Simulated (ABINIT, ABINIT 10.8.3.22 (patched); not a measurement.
**A GW run on Ca2Pb (Fm-3m) in ABINIT, with inputs changed**

What do changed inputs do to GW on Ca2Pb (Fm-3m)?

Program: ABINIT 10.8.3.22 (patched build). Level of theory: PBEsol and many-body steps on it, plane waves. Results are calculated unless marked as measured.

## (1) The starting structure

Symmetry: Fm-3m, No. 225, cubic system. The conventional cell has a = 7.603 Å, b = 7.603 Å, c = 7.603 Å, α = 90.00°, β = 90.00°, γ = 90.00°. Ca has 4 Pb at 3.29 Å nearest. Nearest to Pb lie 8 Ca at 3.29 Å. Farther neighbours are not listed.

The cell and positions are those that the Materials Project relaxed with its own functionals (PBE, PBE+U or r2SCAN), kept fixed. Spin-orbit coupling is left out unless a step names it.

## (2) Screening, 2×2×2 mesh, 53 bands, screening to 87.1 eV

This step: ABINIT 10.8.3.22 (patched build); RPA screening on PBEsol, plane waves, norm-conserving pseudopotentials.

The RPA dielectric matrix is built and inverted for each q.

run.abi

```
acell 3*1.0 Angstrom
rprim 
  0.000000000000 3.801573480000 3.801573480000
  3.801573480000 0.000000000000 3.801573480000
  3.801573480000 3.801573480000 0.000000000000
ntypat 2
znucl 20 82
natom 3
typat 1 1 2
xred 
  0.750000000000 0.750000000000 0.750000000000
  0.250000000000 0.250000000000 0.250000000000
  0.000000000000 0.000000000000 0.000000000000
pp_dirpath "pseudos"
pseudos "Ca.upf, Pb.upf"
ecut 28
ngkpt 2 2 2
nshiftk 1
shiftk 0 0 0
kptopt 1
chksymbreak 0
istwfk *1
occopt 1
irdwfk 1
optdriver 3
nband 53
ecuteps 3.2
inclvkb 2
awtr 1
symchi 1
indata_prefix "in"
outdata_prefix "out"
tmpdata_prefix "tmp"
```

Command:

```sh
> abinit run.abi > log
```

Output:

```text
.Version 10.8.3.22 of ABINIT. v10.8.2 released Aug 2026.

 Symmetries : space group Fm -3 m (#225); Bravais cF (face-center cubic)
[... echo of the input left out ...]
== DATASET  1 ==================================================================
-   mpi_nproc: 1, omp_nthreads: -1 (-1 if OMP is not activated)

--- !DatasetInfo
iteration_state: {dtset: 1, }
dimensions: {natom: 3, nkpt: 3, mband: 53, nsppol: 1, nspinor: 1, nspden: 1, mpw: 5252, }
cutoff_energies: {ecut:  28.0, pawecutdg:  -1.0, }
electrons: {nelect:   3.40000000E+01, charge:   0.00000000E+00, occopt:   1.00000000E+00, tsmear:   1.00000000E-02, }

 SCREENING: Calculation of the susceptibility and dielectric matrices

 Based on a program developped by R.W. Godby, V. Olevano, G. Onida, and L. Reining.
 Incorporated in ABINIT by V. Olevano, G.-M. Rignanese, and M. Torrent.
.Using double precision arithmetic ; gwpc =  8

[... cell and pseudopotentials left out ...]
--------------------------------------------------------------------------------

 ==== K-mesh for the wavefunctions ====
 Number of points in the irreducible wedge :     3
[... list of points left out ...]
 Together with 48 symmetry operations and time-reversal symmetry
 yields     8 points in the full Brillouin Zone.

 ==== Q-mesh for the screening function ====
 Number of points in the irreducible wedge :     3
[... list of points left out ...]
 Together with 48 symmetry operations and time-reversal symmetry
 yields     8 points in the full Brillouin Zone.

 setmesh: FFT mesh size selected  =    36x   36x   36
          total number of points  =        46656

 vcoul_init : cutoff-mode = AUXILIARY_FUNCTION
 q-points for optical limit:   1
     1)      0.000010    0.000020    0.000030

- screening: taking advantage of time-reversal symmetry
- Maximum band index for partially occupied states nbvw = 17
- Remaining bands to be divided among processors   nbcw = 36
- Number of bands treated by each node ~36

 Number of electrons calculated from density =   34.0000; Expected =   34.0000
 average of density, n =  0.045852
 r_s =    1.7332
 omega_plasma =   20.6555 [eV]

 calculating chi0 at frequencies [eV] :
  1    0.000000E+00    0.000000E+00
  2    0.000000E+00    2.065555E+01

--------------------------------------------------------------------------------
  q-point number  1        q = ( 0.000000, 0.000000, 0.000000) [r.l.u.]
--------------------------------------------------------------------------------
[... chi0 elements left out ...]
 For q-point:  0.000010 0.000020 0.000030
  dielectric constant =  59.4695
  dielectric constant without local fields =  78.5408

  Average fulfillment of the sum rule on Im[epsilon] for q-point    1 :     41.21  [%]
[... wings left out ...]
  q-point number  2        q = ( 0.500000, 0.000000, 0.000000) [r.l.u.]
--------------------------------------------------------------------------------
[... chi0 elements left out ...]
  Average fulfillment of the sum rule on Im[epsilon] for q-point    2 :     50.37  [%]

 [... 1 further q-points ...]
```

Elapsed: 8.7 s, on 1 MPI rank of Arm Neoverse V2, shared host; peak memory 0.22 GiB.

This step gave:

| Item | Value |
| --- | --- |
| ε∞ with local fields, on this mesh, along the program's q direction | 59.47 |
| the same without local fields | 78.54 |
| plasma frequency | 20.66 eV |
| plane waves in the screening matrix | 181 |

Local fields lower ε∞ by 24 %. On a Γ-centred mesh this coarse the value itself is usually too large, while a short band sum pulls it down.

## (3) Base

The self-energy is evaluated for the states that the input lists, and the levels follow from it, in one-shot runs by the linearised quasiparticle equation.

This step: G0W0 on PBEsol, plane waves, norm-conserving pseudopotentials.

Changes to run.abi since step 2:

```diff
@@ -24,8 +24,19 @@
 irdwfk 1
-optdriver 3
+optdriver 4
 nband 53
+gwcalctyp 0
+ecutsigx 28
+symsigma 1
+nkptgw 3
+kptgw 
+  0.5000000000 0.0000000000 0.0000000000
+  0.5000000000 0.5000000000 0.0000000000
+  0.0000000000 0.0000000000 0.0000000000
+bdgw 
+  16 20
+  16 19
+  15 20
 ecuteps 3.2
-inclvkb 2
-awtr 1
-symchi 1
+irdscr 1
+ppmodel 1
 indata_prefix "in"
```

Command:

```sh
> abinit run.abi > log
```

Output:

```text
.Version 10.8.3.22 of ABINIT. v10.8.2 released Aug 2026.

 Symmetries : space group Fm -3 m (#225); Bravais cF (face-center cubic)
[... echo of the input left out ...]
== DATASET  1 ==================================================================
-   mpi_nproc: 1, omp_nthreads: -1 (-1 if OMP is not activated)

--- !DatasetInfo
iteration_state: {dtset: 1, }
dimensions: {natom: 3, nkpt: 3, mband: 53, nsppol: 1, nspinor: 1, nspden: 1, mpw: 5252, }
cutoff_energies: {ecut:  28.0, pawecutdg:  -1.0, }
electrons: {nelect:   3.40000000E+01, charge:   0.00000000E+00, occopt:   1.00000000E+00, tsmear:   1.00000000E-02, }

 SIGMA: Calculation of the GW corrections

 Based on a program developped by R.W. Godby, V. Olevano, G. Onida, and L. Reining.
 Incorporated in ABINIT by V. Olevano, G.-M. Rignanese, and M. Torrent.
.Using double precision arithmetic ; gwpc =  8

[... cell and pseudopotentials left out ...]
--------------------------------------------------------------------------------

 ==== K-mesh for the wavefunctions ====
 Number of points in the irreducible wedge :     3
[... list of points left out ...]
 Together with 48 symmetry operations and time-reversal symmetry
 yields     8 points in the full Brillouin Zone.

 ==== Q-mesh for screening function ====
 Number of points in the irreducible wedge :     3
[... list of points left out ...]
 Together with 48 symmetry operations and time-reversal symmetry
 yields     8 points in the full Brillouin Zone.

 vcoul_init : cutoff-mode = AUXILIARY_FUNCTION
 q-points for optical limit:   1
     1)      0.000010    0.000020    0.000030
 setmesh: FFT mesh size selected  =    50x   50x   50
          total number of points  =       125000

 Number of electrons calculated from density =   34.0000; Expected =   34.0000
 average of density, n =  0.045852
 r_s =    1.7332
 omega_plasma =   20.6555 [eV]

 === KS Band Gaps ===
  >>>> For spin  1
   Minimum direct gap =   0.7025 [eV], located at k-point      :   0.5000  0.5000  0.0000
   Fundamental gap    =   0.6275 [eV], Top of valence bands at :   0.5000  0.0000  0.0000
                                       Bottom of conduction at :   0.5000  0.5000  0.0000
 SIGMA fundamental parameters:
 PLASMON POLE MODEL  1
 number of plane-waves for SigmaX                 5209
 number of plane-waves for SigmaC and W            181
 number of plane-waves for wavefunctions          5209
 number of bands                                    53
 number of independent spin polarizations            1
 number of spinorial components                      1
 number of k-points in IBZ                           3
 number of q-points in IBZ                           3
 number of symmetry operations                      48
 number of k-points in BZ                            8
 number of q-points in BZ                            8
 number of frequencies for dSigma/dE                 9
 frequency step for dSigma/dE [eV]                0.25
 number of omega for Sigma on real axis              0
 max omega for Sigma on real axis  [eV]           0.00
 zcut for avoiding poles [eV]                     0.10

 EPSILON^-1 parameters (SCR file):
 dimension of the eps^-1 matrix on file            181
 dimension of the eps^-1 matrix used               181
 number of plane-waves for wavefunctions          5209
 number of bands                                    53
 number of q-points in IBZ                           3
 number of frequencies                               2
 number of real frequencies                          1
 number of imag frequencies                          1

 matrix elements of self-energy operator (all in [eV])

 Perturbative Calculation

--- !SelfEnergy_ee
iteration_state: {dtset: 1, }
kpoint     : [   0.500,    0.000,    0.000, ]
spin       : 1
KS_gap     :    2.118
QP_gap     :    2.713
Delta_QP_KS:    0.595
data: !SigmaeeData |
     Band     E0 <VxcDFT>   SigX SigC(E0)      Z dSigC/dE  Sig(E)    E-E0       E
       16   3.430 -10.400 -11.702   1.523   0.815  -0.226 -10.219   0.181   3.610
       17   3.430 -10.400 -11.702   1.523   0.815  -0.226 -10.219   0.181   3.610
       18   5.548  -8.930  -4.459  -3.498   0.796  -0.256  -8.155   0.775   6.323
       19   5.715 -10.386  -4.975  -3.860   0.774  -0.293  -9.186   1.200   6.915
       20   5.715 -10.386  -4.975  -3.860   0.774  -0.293  -9.186   1.200   6.915

--- !SelfEnergy_ee
iteration_state: {dtset: 1, }
kpoint     : [   0.500,    0.500,    0.000, ]
spin       : 1
KS_gap     :    0.702
QP_gap     :    1.410
Delta_QP_KS:    0.708
data: !SigmaeeData |
     Band     E0 <VxcDFT>   SigX SigC(E0)      Z dSigC/dE  Sig(E)    E-E0       E
       16   3.355  -9.806 -11.548   1.669   0.805  -0.242  -9.864  -0.059   3.296
[...]
--- !SelfEnergy_ee
iteration_state: {dtset: 1, }
kpoint     : [   0.000,    0.000,    0.000, ]
spin       : 1
KS_gap     :    1.095
QP_gap     :    1.400
Delta_QP_KS:    0.304
data: !SigmaeeData |
     Band     E0 <VxcDFT>   SigX SigC(E0)      Z dSigC/dE  Sig(E)    E-E0       E
[...]
18   4.320  -8.508  -4.676  -3.099   0.787  -0.271  -7.931   0.577   4.897
       19   5.308 -11.515  -5.643  -3.967   0.744  -0.345 -10.098   1.416   6.725
       20   5.308 -11.515  -5.643  -3.967   0.744  -0.345 -10.098   1.416   6.725

 New Fermi energy :        1.528104E-01 Ha ,    4.158182E+00 eV

 === QP Band Gaps ===
  >>>> For spin  1
   Minimum direct gap =   1.3997 [eV], located at k-point      :   0.0000  0.0000  0.0000
   Fundamental gap    =   1.0960 [eV], Top of valence bands at :   0.5000  0.0000  0.0000
                                       Bottom of conduction at :   0.5000  0.5000  0.0000

== END DATASET(S) ==============================================================
================================================================================

 -outvars: echo values of variables after computation  --------
           etotal      0.0000000000E+00
            nband          53
             nkpt           3
          spgroup         225
 [... the other variables as echoed above ...]

 Calculation completed.
```

Elapsed: 8.1 s, on 1 MPI rank; peak memory 0.26 GiB.

Numbers from this step:

| Quantity | Value |
| --- | --- |
| G0W0 gap on the points computed | 1.096 eV |
| starting gap on the mesh | 0.6275 eV |
| k of the valence top | 0.5, 0, 0 |
| k of the conduction bottom | 0.5, 0.5, 0 |
| Z at the valence top | 0.815 |
| Z at the conduction bottom | 0.822 |
| least direct G0W0 gap on the computed points | 1.400 eV |

The gap on the mesh goes from 0.63 eV to 1.10 eV, a correction of +0.47 eV.

## (4) No symmetry in the self-energy

Changes to run.abi since step 3:

```diff
@@ -28,3 +28,3 @@
 ecutsigx 28
-symsigma 1
+symsigma 0
 nkptgw 3
```

Command:

```sh
> abinit run.abi > log
```

Output:

```text
.Version 10.8.3.22 of ABINIT. v10.8.2 released Aug 2026.

 Symmetries : space group Fm -3 m (#225); Bravais cF (face-center cubic)
[... echo of the input left out ...]
== DATASET  1 ==================================================================
-   mpi_nproc: 1, omp_nthreads: -1 (-1 if OMP is not activated)

--- !DatasetInfo
iteration_state: {dtset: 1, }
dimensions: {natom: 3, nkpt: 3, mband: 53, nsppol: 1, nspinor: 1, nspden: 1, mpw: 5252, }
cutoff_energies: {ecut:  28.0, pawecutdg:  -1.0, }
electrons: {nelect:   3.40000000E+01, charge:   0.00000000E+00, occopt:   1.00000000E+00, tsmear:   1.00000000E-02, }

 SIGMA: Calculation of the GW corrections

 Based on a program developped by R.W. Godby, V. Olevano, G. Onida, and L. Reining.
 Incorporated in ABINIT by V. Olevano, G.-M. Rignanese, and M. Torrent.
.Using double precision arithmetic ; gwpc =  8

[... cell and pseudopotentials left out ...]
--------------------------------------------------------------------------------

 ==== K-mesh for the wavefunctions ====
 Number of points in the irreducible wedge :     3
[... list of points left out ...]
 Together with 48 symmetry operations and time-reversal symmetry
 yields     8 points in the full Brillouin Zone.

 ==== Q-mesh for screening function ====
 Number of points in the irreducible wedge :     3
[... list of points left out ...]
 Together with 48 symmetry operations and time-reversal symmetry
 yields     8 points in the full Brillouin Zone.

 vcoul_init : cutoff-mode = AUXILIARY_FUNCTION
 q-points for optical limit:   1
     1)      0.000010    0.000020    0.000030
 setmesh: FFT mesh size selected  =    50x   50x   50
          total number of points  =       125000

 Number of electrons calculated from density =   34.0000; Expected =   34.0000
[...]
Perturbative Calculation

--- !SelfEnergy_ee
iteration_state: {dtset: 1, }
kpoint     : [   0.500,    0.000,    0.000, ]
spin       : 1
KS_gap     :    2.118
QP_gap     :    2.712
Delta_QP_KS:    0.595
data: !SigmaeeData |
     Band     E0 <VxcDFT>   SigX SigC(E0)      Z dSigC/dE  Sig(E)    E-E0       E
       16   3.430 -10.400 -11.702   1.523   0.815  -0.226 -10.219   0.180   3.610
       17   3.430 -10.400 -11.702   1.524   0.815  -0.226 -10.219   0.181   3.610
       18   5.548  -8.930  -4.459  -3.498   0.796  -0.256  -8.155   0.775   6.323
[...]
--- !SelfEnergy_ee
iteration_state: {dtset: 1, }
kpoint     : [   0.500,    0.500,    0.000, ]
spin       : 1
KS_gap     :    0.702
QP_gap     :    1.410
Delta_QP_KS:    0.707
data: !SigmaeeData |
     Band     E0 <VxcDFT>   SigX SigC(E0)      Z dSigC/dE  Sig(E)    E-E0       E
[...]
--- !SelfEnergy_ee
iteration_state: {dtset: 1, }
kpoint     : [   0.000,    0.000,    0.000, ]
spin       : 1
KS_gap     :    1.095
QP_gap     :    1.400
Delta_QP_KS:    0.304
data: !SigmaeeData |
     Band     E0 <VxcDFT>   SigX SigC(E0)      Z dSigC/dE  Sig(E)    E-E0       E
[...]
19   5.308 -11.515  -5.643  -3.967   0.744  -0.345 -10.098   1.417   6.725
       20   5.308 -11.515  -5.643  -3.967   0.744  -0.345 -10.099   1.416   6.725

 New Fermi energy :        1.528131E-01 Ha ,    4.158256E+00 eV

 === QP Band Gaps ===
  >>>> For spin  1
   Minimum direct gap =   1.3998 [eV], located at k-point      :   0.0000  0.0000  0.0000
   Fundamental gap    =   1.0958 [eV], Top of valence bands at :   0.5000  0.0000  0.0000
                                       Bottom of conduction at :   0.5000  0.5000  0.0000

== END DATASET(S) ==============================================================
================================================================================

 -outvars: echo values of variables after computation  --------
           etotal      0.0000000000E+00
            nband          53
             nkpt           3
          spgroup         225
 [... the other variables as echoed above ...]

 Calculation completed.
```

The job ended after 15 s (1 MPI rank; peak memory 0.25 GiB).

This step gave:

```yaml
g0w0_gap_on_the_points_computed: 1.096 eV
starting_gap_on_the_mesh: 0.6275 eV
k_of_the_valence_top: 0.5, 0, 0
k_of_the_conduction_bottom: 0.5, 0.5, 0
z_at_the_valence_top: 0.815
z_at_the_conduction_bottom: 0.822
least_direct_g0w0_gap_on_the_computed_points: 1.399 eV
```

Against G0W0 in ABINIT (2×2×2 mesh, 53 bands, screening to 87.1 eV, Godby-Needs plasmon pole), the gap moves by +0.000 eV.

## (5) Broadening of the poles

Changes to run.abi since step 4:

```diff
@@ -28,3 +28,3 @@
 ecutsigx 28
-symsigma 0
+symsigma 1
 nkptgw 3
@@ -41,2 +41,3 @@
 ppmodel 1
+zcut 0.5 eV
 indata_prefix "in"
```

Command:

```sh
> abinit run.abi > log
```

Output:

```text
.Version 10.8.3.22 of ABINIT. v10.8.2 released Aug 2026.

 Symmetries : space group Fm -3 m (#225); Bravais cF (face-center cubic)
[... echo of the input left out ...]
== DATASET  1 ==================================================================
-   mpi_nproc: 1, omp_nthreads: -1 (-1 if OMP is not activated)

--- !DatasetInfo
iteration_state: {dtset: 1, }
dimensions: {natom: 3, nkpt: 3, mband: 53, nsppol: 1, nspinor: 1, nspden: 1, mpw: 5252, }
cutoff_energies: {ecut:  28.0, pawecutdg:  -1.0, }
[...]
Minimum direct gap =   1.3837 [eV], located at k-point      :   0.5000  0.5000  0.0000
   Fundamental gap    =   1.0770 [eV], Top of valence bands at :   0.5000  0.0000  0.0000
                                       Bottom of conduction at :   0.5000  0.5000  0.0000

== END DATASET(S) ==============================================================
================================================================================

 -outvars: echo values of variables after computation  --------
           etotal      0.0000000000E+00
            nband          53
             nkpt           3
          spgroup         225
 [... the other variables as echoed above ...]

 Calculation completed.
```

The job ended after 8.2 s (1 MPI rank; peak memory 0.26 GiB).

Numbers from this step:

```
G0W0 gap on the points computed              : 1.077 eV
starting gap on the mesh                     : 0.6275 eV
k of the valence top                         : 0.5, 0, 0
k of the conduction bottom                   : 0.5, 0.5, 0
least direct G0W0 gap on the computed points : 1.384 eV
```

Against G0W0 in ABINIT (2×2×2 mesh, 53 bands, screening to 87.1 eV, Godby-Needs plasmon pole), the gap moves by −0.019 eV.

(Continued in part 2 of 2.)

[Paths, hosts, dates, memory and timing lines, banners, echoed tables and standing remarks are left out of the program output.]

[Logs are printed without paths, hosts, clocks, repeated set-up lines and the standing remarks that a program may print on its own settings, such as how far it seeks lower states.]

[Runs of the session that timed out or met a known fault of the program may be left out.]

[Hosts, paths, dates, database ids (printed as entryN), source tags and the programs' standing remarks are cut or masked in the printed files.]

[G0W0 gaps are taken among the corrected bands and points alone; a level outside them can change the order at an edge.]

[Where the unnamed code stands beside ABINIT at settings called matched, ABINIT's density can come from a denser mesh and the files from another edition; pairs whose starting gaps differed by over 0.03 eV were left out, so agreement reads better than it is.]
